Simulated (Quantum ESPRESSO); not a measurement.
# BP (P6_3mc): phonons by level of theory, part 5 of 5

Aim: how far do the phonons of BP (P6_3mc) hang on the functional and the potentials?

Quantum ESPRESSO 7.5; DFT LDA, scalar-relativistic, plane waves, PseudoDojo norm-conserving pseudopotentials.

So far. Step 13 (Zone-centre analysis, Wu-Cohen GGA, GBRV ultrasoft): With Wu-Cohen GGA and GBRV ultrasoft the highest optical mode lies at 806 cm⁻¹, -1.5 % from the first level, in a cell 2.3 % larger.

## (19) Modes with the sum rule, vdW-DF-cx, GBRV ultrasoft

Level of this step: DFT vdW-DF-cx, scalar-relativistic, plane waves, GBRV ultrasoft pseudopotentials (Quantum ESPRESSO).

dynmat.in

```
&input
   fildyn = 'g.dyn'
   asr = 'crystal'
   fileig = 'dynmat.eig'
   lperm = .true.
/
```

On the command line:

```bash
$ dynmat.x -in dynmat.in > dynmat.out
```

Log:

```text
[banners, grids, parts of the stress and lines that vanish by symmetry left out]
[banner, memory and clock lines left out]
Program DYNMAT v.7.5

     Reading Dynamical Matrix from file g.dyn
     ...Force constants read
     ...epsilon and Z* read
     Acoustic Sum Rule: || Z*(ASR) - Z*(orig)|| =    4.704016E-02
     Acoustic Sum Rule: ||dyn(ASR) - dyn(orig)||=    6.251368E-04
     A direction for q was not specified:TO-LO splitting will be absent

     Polarizability (A^3 units)
     multiply by 0.265879 for Clausius-Mossotti correction
        30.195910   -0.000000    0.000000
        -0.000000   30.195910    0.000000
[...]
IR activities are in (D/A)^2/amu units

# mode   [cm-1]    [THz]      IR
    1     -0.00   -0.0000    0.0000
    2     -0.00   -0.0000    0.0000
[...]
11    803.74   24.0955    1.7176
   12    803.74   24.0955    1.7176

Electronic dielectric permittivity tensor (relative, adimensional)
[...]
... with zone-center polar mode contributions
[...]
0.000000    9.287343    0.000000
        -0.000000    0.000000    9.643255

[end of the log left out, with the tail of the file of modes that dynmat.x writes under the same name]
```

Wall time 0.47 s (1 thread of Arm Neoverse V2, shared host).

Numbers from this step:

```yaml
mean_static_dielectric_constant: 9.406
```

Unit eigenvectors of the mass-weighted matrix after the sum rule; no LO-TO term. Modes at Γ, with each element's share of the kinetic energy:

| mode | frequency (cm⁻¹) | symmetry | B % | P % |
| --- | --- | --- | --- | --- |
| 1 | 0.0 | acoustic | 26 | 74 |
| 2 | 0.0 | acoustic | 26 | 74 |
| 3 | 0.0 | acoustic | 26 | 74 |
| 4 | 209.8 | E2 | 24 | 76 |
| 5 | 209.8 | E2 | 24 | 76 |
| 6 | 513.2 | B1 | 0 | 100 |
| 7 | 758.2 | B1 | 100 | 0 |
| 8 | 764.2 | E2 | 76 | 24 |
| 9 | 764.2 | E2 | 76 | 24 |
| 10 | 795.2 | A1 | 74 | 26 |
| 11 | 803.7 | E1 | 74 | 26 |
| 12 | 803.7 | E1 | 74 | 26 |

With vdW-DF-cx and GBRV ultrasoft the highest optical mode lies at 804 cm⁻¹, -1.8 % from the first level, in a cell 2.9 % larger.

## (20) Check by a frozen phonon, vdW-DF-cx, GBRV ultrasoft

The atoms are moved along one mode, by 0.015 Å at most in any Cartesian component, and the restoring forces give its frequency without the response code: a check of the response kernel of this functional.

frozen.in

```
&control
   calculation = 'scf'
   prefix = 'x'
   outdir = './tmp'
   pseudo_dir = './pseudo'
   tprnfor = .true.
/
&system
   ibrav = 4
   celldm(1) = 6.02015404
   celldm(3) = 1.65969499
   nat = 4
   ntyp = 2
   ecutwfc = 40.0
   ecutrho = 240.0
   input_dft = 'vdw-df-cx'
   occupations = 'fixed'
   nbnd = 10
/
&electrons
   conv_thr = 1.0d-11
   mixing_beta = 0.7
   electron_maxstep = 100
/
ATOMIC_SPECIES
 B      10.8100  B.upf
 P      30.9738  P.upf
ATOMIC_POSITIONS crystal
 B      0.666693658   0.338770240   0.500502152
 B      0.333360325   0.672103573   0.000502152
 P      0.666657463   0.331435949   0.874497848
 P      0.333324129   0.664769282   0.374497848
K_POINTS automatic
 9 9 6 0 0 0
```

On the command line:

```bash
$ OMP_NUM_THREADS=1 mpirun -n 8 pw.x -nk 8 -in frozen.in > frozen.out
```

Log:

```text
[banners, grids, parts of the stress and lines that vanish by symmetry left out]
[banner, memory and clock lines left out]
Program PWSCF v.7.5

[...]
Exchange-correlation= VDW-DF-CX
                           (   1   4  27   0   1   0   0)
[...]
kinetic-energy cutoff     =      40.0000  Ry
     charge density cutoff     =     240.0000  Ry
     scf convergence threshold =      1.0E-11
[...]
Exchange-correlation= VDW-DF-CX
                           (   1   4  27   0   1   0   0)
[...]
number of k points=   244
[...]
End of self-consistent calculation
[...]
highest occupied, lowest unoccupied level (ev):     9.5992   10.5145
!    total energy              =     -43.94382635 Ry
[...]
convergence has been achieved in  14 iterations
[...]
atom    1 type  1   force =     0.00896448   -0.01474738    0.00034507
     atom    2 type  1   force =     0.00816527   -0.01521799    0.00034511
     atom    3 type  2   force =    -0.00815667    0.01522306   -0.00034525
     atom    4 type  2   force =    -0.00897309    0.01474231   -0.00034493
     Total force =     0.034536     Total SCF correction =     0.000002

     XML data file, charge density, pseudopotentials, collected wavefunctions
```

It took 19 s on 8 MPI ranks; 2.5 min of CPU time.

This step gave:

* gap on the k-mesh: 0.9153 eV
* frequency from the forces: 803.8 cm⁻¹
* frequency from linear response: 803.7 cm⁻¹

The forces give 803.8 cm⁻¹ against 803.7 cm⁻¹ from linear response after the sum rule.

## (21) A frozen mode, vdW-DF-cx, GBRV ultrasoft

The atoms are moved along one mode, by 0.015 Å at most in any Cartesian component, and the restoring forces give its frequency without the response code: a check of the response kernel of this functional.

Edit frozen.in of step 20 so:

```diff
@@ -28,6 +28,6 @@
 ATOMIC_POSITIONS crystal
- B      0.666693658   0.338770240   0.500502152
- B      0.333360325   0.672103573   0.000502152
- P      0.666657463   0.331435949   0.874497848
- P      0.333324129   0.664769282   0.374497848
+ B      0.660427314   0.329783212   0.500502152
+ B      0.339572686   0.670216788   0.000502152
+ P      0.673247213   0.337077426   0.874497848
+ P      0.326752787   0.662922574   0.374497848
 K_POINTS automatic
```

Log:

```text
[banners, grids, parts of the stress and lines that vanish by symmetry left out]
[banner, memory and clock lines left out]
Program PWSCF v.7.5

[...]
Exchange-correlation= VDW-DF-CX
                           (   1   4  27   0   1   0   0)
[...]
kinetic-energy cutoff     =      40.0000  Ry
     charge density cutoff     =     240.0000  Ry
     scf convergence threshold =      1.0E-11
[...]
Exchange-correlation= VDW-DF-CX
                           (   1   4  27   0   1   0   0)
[...]
2 Sym. Ops. (no inversion) found ( 1 have fractional translation)
[...]
number of k points=   164
[...]
End of self-consistent calculation
[...]
highest occupied, lowest unoccupied level (ev):     9.5813   10.5143
!    total energy              =     -43.94442543 Ry
[...]
convergence has been achieved in  11 iterations
[...]
atom    1 type  1   force =     0.00095821    0.00066388    0.00005391
     atom    2 type  1   force =    -0.00095821   -0.00066388    0.00005391
     atom    3 type  2   force =    -0.00294909   -0.00202432   -0.00005391
     atom    4 type  2   force =     0.00294909    0.00202432   -0.00005391
     Total force =     0.005322     Total SCF correction =     0.000000

     XML data file, charge density, pseudopotentials, collected wavefunctions
```

Wall time 14 s (8 MPI ranks); 1.9 min of CPU time.

Read from the output:

* gap on the k-mesh: 0.9330 eV
* frequency from the forces: 210.2 cm⁻¹
* frequency from linear response: 209.8 cm⁻¹

The forces give 210.2 cm⁻¹ against 209.8 cm⁻¹ from linear response after the sum rule.

## (22) Relaxation, LDA, JTH PAW

The potential files change with the level, under the same file names as before.

This step: DFT LDA, scalar-relativistic, plane waves, JTH PAW pseudopotentials (Quantum ESPRESSO 7.5).

relax.in

```
&control
   calculation = 'vc-relax'
   prefix = 'x'
   outdir = './tmp'
   pseudo_dir = './pseudo'
   tprnfor = .true.
   tstress = .true.
   forc_conv_thr = 2.0d-05
   etot_conv_thr = 1.0d-07
   nstep = 40
/
&system
   ibrav = 4
   celldm(1) = 5.96410117
   celldm(3) = 1.65936338
   nat = 4
   ntyp = 2
   ecutwfc = 48
   ecutrho = 240.0
   occupations = 'fixed'
   nbnd = 10
/
&electrons
   conv_thr = 1.0d-11
   mixing_beta = 0.7
   electron_maxstep = 100
/
&ions
/
&cell
   press_conv_thr = 0.2
/
ATOMIC_SPECIES
 B      10.8100  B.upf
 P      30.9738  P.upf
ATOMIC_POSITIONS crystal
 B      0.666666667   0.333333333   0.500458734
 B      0.333333333   0.666666667   0.000458734
 P      0.666666667   0.333333333   0.874541266
 P      0.333333333   0.666666667   0.374541266
K_POINTS automatic
 9 9 6 0 0 0
```

On the command line:

```bash
$ OMP_NUM_THREADS=1 mpirun -n 8 pw.x -nk 8 -in relax.in > relax.out
```

Log:

```text
[banners, grids, parts of the stress and lines that vanish by symmetry left out]
[banner, memory and clock lines left out]
Program PWSCF v.7.5

[...]
kinetic-energy cutoff     =      48.0000  Ry
     charge density cutoff     =     240.0000  Ry
     scf convergence threshold =      1.0E-11
[...]
energy convergence thresh.=      1.0E-07
     force convergence thresh. =      2.0E-05
     press convergence thresh. =      2.0E-01
     Exchange-correlation= SLA PW NOGX NOGC
                           (   1   4   0   0   0   0   0)
[...]
12 Sym. Ops. (no inversion) found ( 6 have fractional translation)
[...]
number of k points=    48
[...]
End of self-consistent calculation
[...]
highest occupied, lowest unoccupied level (ev):     9.8170   10.5950
!    total energy              =    -128.60415155 Ry
[...]
(   1   4   0   0   0   0   0)
[...]
12 Sym. Ops. (no inversion) found ( 6 have fractional translation)
[...]
number of k points=    48
[...]
c_bands:  1 eigenvalues not converged
     c_bands:  1 eigenvalues not converged
[...]
End of self-consistent calculation
[...]
highest occupied, lowest unoccupied level (ev):     9.7972   10.5804
!    total energy              =    -128.60415745 Ry
[...]
convergence has been achieved in  13 iterations
[...]
atom    1 type  1   force =     0.00000000    0.00000000   -0.00000258
     atom    2 type  1   force =    -0.00000000   -0.00000000   -0.00000258
     atom    3 type  2   force =     0.00000000    0.00000000    0.00000258
     atom    4 type  2   force =    -0.00000000   -0.00000000    0.00000258
     Total force =     0.000005     Total SCF correction =     0.000000
[...]
total   stress  (Ry/bohr**3)                   (kbar)     P=        0.00
[...]
XML data file, charge density, pseudopotentials, collected wavefunctions
```

It took 8.4 s on 8 MPI ranks; 66 s of CPU time.

Little changed from the start: no atom moved by 0.005 Å and no cell edge by 0.1 %.

Numbers from this step:

```
volume per atom   : 11.31 Å³
pressure          : 3.33e-4 GPa
gap on the k-mesh : 0.7832 eV
```

## (23) Ground state, LDA, JTH PAW

scf.in

```
&control
   calculation = 'scf'
   prefix = 'x'
   outdir = './tmp'
   pseudo_dir = './pseudo'
   tprnfor = .true.
   tstress = .true.
/
&system
   ibrav = 4
   celldm(1) = 5.96691895
   celldm(3) = 1.6593507
   nat = 4
   ntyp = 2
   ecutwfc = 40.0
   ecutrho = 200.0
   occupations = 'fixed'
   nbnd = 10
/
&electrons
   conv_thr = 1.0d-12
   mixing_beta = 0.7
   electron_maxstep = 100
/
ATOMIC_SPECIES
 B      10.8100  B.upf
 P      30.9738  P.upf
ATOMIC_POSITIONS crystal
 B      0.666666667   0.333333333   0.500466604
 B      0.333333333   0.666666667   0.000466604
 P      0.666666667   0.333333333   0.874533396
 P      0.333333333   0.666666667   0.374533396
K_POINTS automatic
 9 9 6 0 0 0
```

On the command line:

```bash
$ OMP_NUM_THREADS=1 mpirun -n 8 pw.x -nk 8 -in scf.in > scf.out
```

Log:

```text
[banners, grids, parts of the stress and lines that vanish by symmetry left out]
[banner, memory and clock lines left out]
Program PWSCF v.7.5

[...]
kinetic-energy cutoff     =      40.0000  Ry
     charge density cutoff     =     200.0000  Ry
     scf convergence threshold =      1.0E-12
[...]
Exchange-correlation= SLA PW NOGX NOGC
                           (   1   4   0   0   0   0   0)
[...]
12 Sym. Ops. (no inversion) found ( 6 have fractional translation)
[...]
number of k points=    48
[...]
End of self-consistent calculation
[...]
highest occupied, lowest unoccupied level (ev):     9.7997   10.5845
!    total energy              =    -128.60328069 Ry
[...]
convergence has been achieved in  10 iterations
[...]
atom    1 type  1   force =    -0.00000000   -0.00000000    0.00003004
     atom    2 type  1   force =     0.00000000    0.00000000    0.00003004
     atom    3 type  2   force =     0.00000000    0.00000000   -0.00003004
     atom    4 type  2   force =    -0.00000000    0.00000000   -0.00003004
     Total force =     0.000060     Total SCF correction =     0.000000
[...]
total   stress  (Ry/bohr**3)                   (kbar)     P=       -0.84
[...]
XML data file, charge density, pseudopotentials, collected wavefunctions
```

The job ended after 2 s (8 MPI ranks).

Numbers from this step:

| Item | Value |
| --- | --- |
| pressure | -0.08467 GPa |
| gap on the k-mesh | 0.7848 eV |

## (24) Zone-centre response, LDA, JTH PAW

It starts from a fresh copy of the ground state of step 23.

ph.in

```
phonons
&inputph
   prefix = 'x'
   outdir = './tmp'
   fildyn = 'g.dyn'
   tr2_ph = 1.0d-18
   epsil = .true.
/
0.000000000000 0.000000000000 0.000000000000
```

On the command line:

```bash
$ OMP_NUM_THREADS=1 mpirun -n 8 ph.x -nk 8 -in ph.in > ph.out
```

Log:

```text
[banners, grids, parts of the stress and lines that vanish by symmetry left out]
[banner, memory and clock lines left out]
Program PHONON v.7.5

[...]
Exchange-correlation= PW
                           (   1   4   0   0   0   0   0)
[...]
kinetic-energy cut-off    =      40.0000  Ry
     charge density cut-off    =     200.0000  Ry
     convergence threshold     =      1.0E-18
[...]
Exchange-correlation= PW
                           (   1   4   0   0   0   0   0)
[...]
q = (   0.0000000   0.0000000   0.0000000 )
     13 Sym.Ops. (with q -> -q+G )
     G cutoff =  180.3726  (  14547 G-vectors)     FFT grid: ( 27, 27, 48)
     G cutoff =  144.2981  (  10347 G-vectors)  smooth grid: ( 25, 25, 40)
     number of k points=    48
[...]
Mode symmetry, C_6v (6mm)  point group:
[...]
Dielectric constant
[...]
End of electric fields calculation
          Dielectric constant in cartesian axis
[...]
freq (    2) =      -0.006065 [THz] =      -0.202314 [cm-1]
     freq (    3) =       0.018920 [THz] =       0.631115 [cm-1]
     freq (    4) =       6.390409 [THz] =     213.161114 [cm-1]
     freq (    5) =       6.390409 [THz] =     213.161114 [cm-1]
     freq (    6) =      15.593841 [THz] =     520.154538 [cm-1]
     freq (    7) =      23.275820 [THz] =     776.397781 [cm-1]
     freq (    8) =      23.427143 [THz] =     781.445364 [cm-1]
     freq (    9) =      23.427143 [THz] =     781.445364 [cm-1]
     freq (   10) =      24.237453 [THz] =     808.474424 [cm-1]
     freq (   11) =      24.561796 [THz] =     819.293310 [cm-1]
     freq (   12) =      24.561796 [THz] =     819.293310 [cm-1]
[...]
Mode symmetry, C_6v (6mm)  point group:
     freq (   1-   2) =         -0.2  [cm-1]   --> E_1             I+R
     freq (   3-   3) =          0.6  [cm-1]   --> A_1             I+R
     freq (   4-   5) =        213.2  [cm-1]   --> E_2             R
     freq (   6-   6) =        520.2  [cm-1]   --> B_1
     freq (   7-   7) =        776.4  [cm-1]   --> B_1
     freq (   8-   9) =        781.4  [cm-1]   --> E_2             R
     freq (  10-  10) =        808.5  [cm-1]   --> A_1             I+R
     freq (  11-  12) =        819.3  [cm-1]   --> E_1             I+R
```

Elapsed: 34 s, on 8 MPI ranks.

Numbers from this step:

- miss of the charge sum rule: 0.06886 e
- largest acoustic frequency at the zone centre before the sum rule: 0.63 cm⁻¹
- highest optical zone-centre mode (no LO-TO term): 819.3 cm⁻¹
- lowest optical zone-centre mode: 213.2 cm⁻¹
- mean high-frequency dielectric constant: 9.257
- largest Born charge in size (third of the trace): 0.6633 e

Born charge (rows field, columns displacement), before the sum rule (e), principal values of the symmetric part by kind of site:

| atom | atoms with these values | low | middle | high | mean |
| --- | --- | --- | --- | --- | --- |
| B1 | 2 | -0.6668 | -0.6668 | -0.6564 | -0.6633 |
| P3 | 2 | 0.6324 | 0.6324 | 0.6577 | 0.6408 |

In full for P3:

```
0.6324 0.0000 0.0000
0.0000 0.6324 0.0000
0.0000 0.0000 0.6577
```

The acoustic modes at Γ come out as far as 0.6 cm⁻¹ from zero, where they should vanish, a small numerical error; the Born charges miss their sum rule by 0.069 e, too much: mesh or cutoff is short for the field response.

## (25) Modes with the sum rule, LDA, JTH PAW

dynmat.in is that of step 19.

On the command line:

```bash
$ dynmat.x -in dynmat.in > dynmat.out
```

Log:

```text
[banners, grids, parts of the stress and lines that vanish by symmetry left out]
[banner, memory and clock lines left out]
Program DYNMAT v.7.5

     Reading Dynamical Matrix from file g.dyn
     ...Force constants read
     ...epsilon and Z* read
     Acoustic Sum Rule: || Z*(ASR) - Z*(orig)|| =    4.869977E-02
     Acoustic Sum Rule: ||dyn(ASR) - dyn(orig)||=    3.808530E-06
     A direction for q was not specified:TO-LO splitting will be absent

     Polarizability (A^3 units)
     multiply by 0.266511 for Clausius-Mossotti correction
        29.342455   -0.000000    0.000000
         0.000000   29.342455   -0.000000
[...]
IR activities are in (D/A)^2/amu units

# mode   [cm-1]    [THz]      IR
    1     -0.00   -0.0000    0.0000
    2      0.00    0.0000    0.0000
[...]
11    819.29   24.5618    2.4297
   12    819.29   24.5618    2.4297

Electronic dielectric permittivity tensor (relative, adimensional)
[...]
... with zone-center polar mode contributions
[...]
-0.000000    9.321135    0.000000
        -0.000000    0.000000    9.648079

[end of the log left out, with the tail of the file of modes that dynmat.x writes under the same name]
```

It took 0.47 s on 1 thread.

Numbers from this step:

* mean static dielectric constant: 9.430

Unit eigenvectors of the mass-weighted matrix after the sum rule; no LO-TO term. Modes at Γ, with each element's share of the kinetic energy:

| mode | frequency (cm⁻¹) | symmetry | B % | P % |
| --- | --- | --- | --- | --- |
| 1 | 0.0 | acoustic | 26 | 74 |
| 2 | 0.0 | acoustic | 26 | 74 |
| 3 | 0.0 | acoustic | 26 | 74 |
| 4 | 213.2 | E2 | 24 | 76 |
| 5 | 213.2 | E2 | 24 | 76 |
| 6 | 520.2 | B1 | 0 | 100 |
| 7 | 776.4 | B1 | 100 | 0 |
| 8 | 781.4 | E2 | 76 | 24 |
| 9 | 781.4 | E2 | 76 | 24 |
| 10 | 808.5 | A1 | 74 | 26 |
| 11 | 819.3 | E1 | 74 | 26 |
| 12 | 819.3 | E1 | 74 | 26 |

With LDA and JTH PAW the highest optical mode lies at 819 cm⁻¹, +0.1 % from the first level, in a cell 0.1 % larger.

## (26) All levels side by side

Crystal sum rule. Levels:

| functional | potentials | ecutwfc (Ry) | k mesh | volume (Å³/atom) | pressure (GPa) | gap (eV) | optical mode 1 (cm⁻¹) | optical mode 2 (cm⁻¹) | optical mode 3 (cm⁻¹) | optical mode 4 (cm⁻¹) | optical mode 5 (cm⁻¹) | optical mode 6 (cm⁻¹) | optical mode 7 (cm⁻¹) | optical mode 8 (cm⁻¹) | optical mode 9 (cm⁻¹) | mean ε∞ | CPU time (s) |
| --- | --- | --- | --- | --- | --- | --- | --- | --- | --- | --- | --- | --- | --- | --- | --- | --- | --- |
| LDA | PseudoDojo norm-conserving | 76 | 9x9x6 | 11.29 | -0.05 | 0.796 | 214 | 214 | 519.7 | 775.4 | 780.1 | 780.1 | 807.3 | 818.1 | 818.1 | 9.208 | 845.1 |
| Wu-Cohen GGA | GBRV ultrasoft | 40 | 9x9x6 | 11.56 | 0.02 | 0.854 | 210.8 | 210.8 | 513.2 | 761.5 | 767.7 | 767.7 | 796.3 | 806.2 | 806.2 | 9.373 | 519.2 |
| vdW-DF-cx | GBRV ultrasoft | 40 | 9x9x6 | 11.62 | 0.01 | 0.948 | 209.8 | 209.8 | 513.2 | 758.2 | 764.2 | 764.2 | 795.1 | 803.7 | 803.7 | 9.283 | 910.9 |
| LDA | JTH PAW | 40 | 9x9x6 | 11.31 | -0.08 | 0.785 | 213.2 | 213.2 | 520.1 | 776.4 | 781.5 | 781.5 | 808.5 | 819.3 | 819.3 | 9.257 | 284.1 |

## (27) What came out

| Property | Result |
| --- | --- |
| space group after relaxation | P6_3mc |
| volume per atom | 11.3 Å³ |
| gap on the k-mesh | 0.796 eV |
| highest optical zone-centre mode (no LO-TO term) | 818.1 cm⁻¹ |
| lowest optical zone-centre mode | 214.0 cm⁻¹ |
| highest mode moved by the LO-TO term (probably not converged in the k mesh) | 826.1 cm⁻¹ |
| mean high-frequency dielectric constant (probably not converged in the k mesh) | 9.21 |
| largest Born charge in size (third of the trace) (probably not converged in the k mesh) | 0.677 e |
| mean static dielectric constant (probably not converged in the k mesh) | 9.39 |
| imaginary optical modes at the zone centre, first level (no q mesh in this session) | none |
| highest listed optical mode, LDA with PseudoDojo NC | 818.1 cm⁻¹ |
| highest listed optical mode, Wu-Cohen GGA with GBRV ultrasoft | 806.2 cm⁻¹ |
| highest listed optical mode, vdW-DF-cx with GBRV ultrasoft | 803.7 cm⁻¹ |
| highest listed optical mode, LDA with JTH PAW | 819.3 cm⁻¹ |

What this shows: Counted from their means, the levels span 2.8 % in volume and 1.9 % in the highest listed mode. At the LDA level the optical modes of BP (P6_3mc) at the zone centre (no LO-TO term) run from 214 to 818 cm⁻¹. Along the directions run, the highest mode that the macroscopic field moves lies at 826 cm⁻¹. Lattice motion raises the mean dielectric constant from 9.208 to 9.390. The Born charges miss their sum rule by 0.069 e, a sign that the k mesh or the cutoff is short for the field response. ε∞, the Born charges and what follows from them are probably not converged in the k mesh. Of the 9 optical modes, 4 are Raman active alone, 2 are silent and 3 are both infrared and Raman active. These are harmonic frequencies at zero temperature: anharmonic shifts and linewidths and thermal expansion are left out. The structure comes from a database and need not be the phase that is stable at ambient conditions.

[Host names and launcher messages were left out of these logs when they were recorded.]

[Logs are printed without paths, hosts, clocks, repeated set-up lines and the standing remarks that a program may print on its own settings, such as how far it seeks lower states.]

[Hosts, paths, dates, database ids (printed as entryN), source tags and the programs' standing remarks are cut or masked in the printed files.]
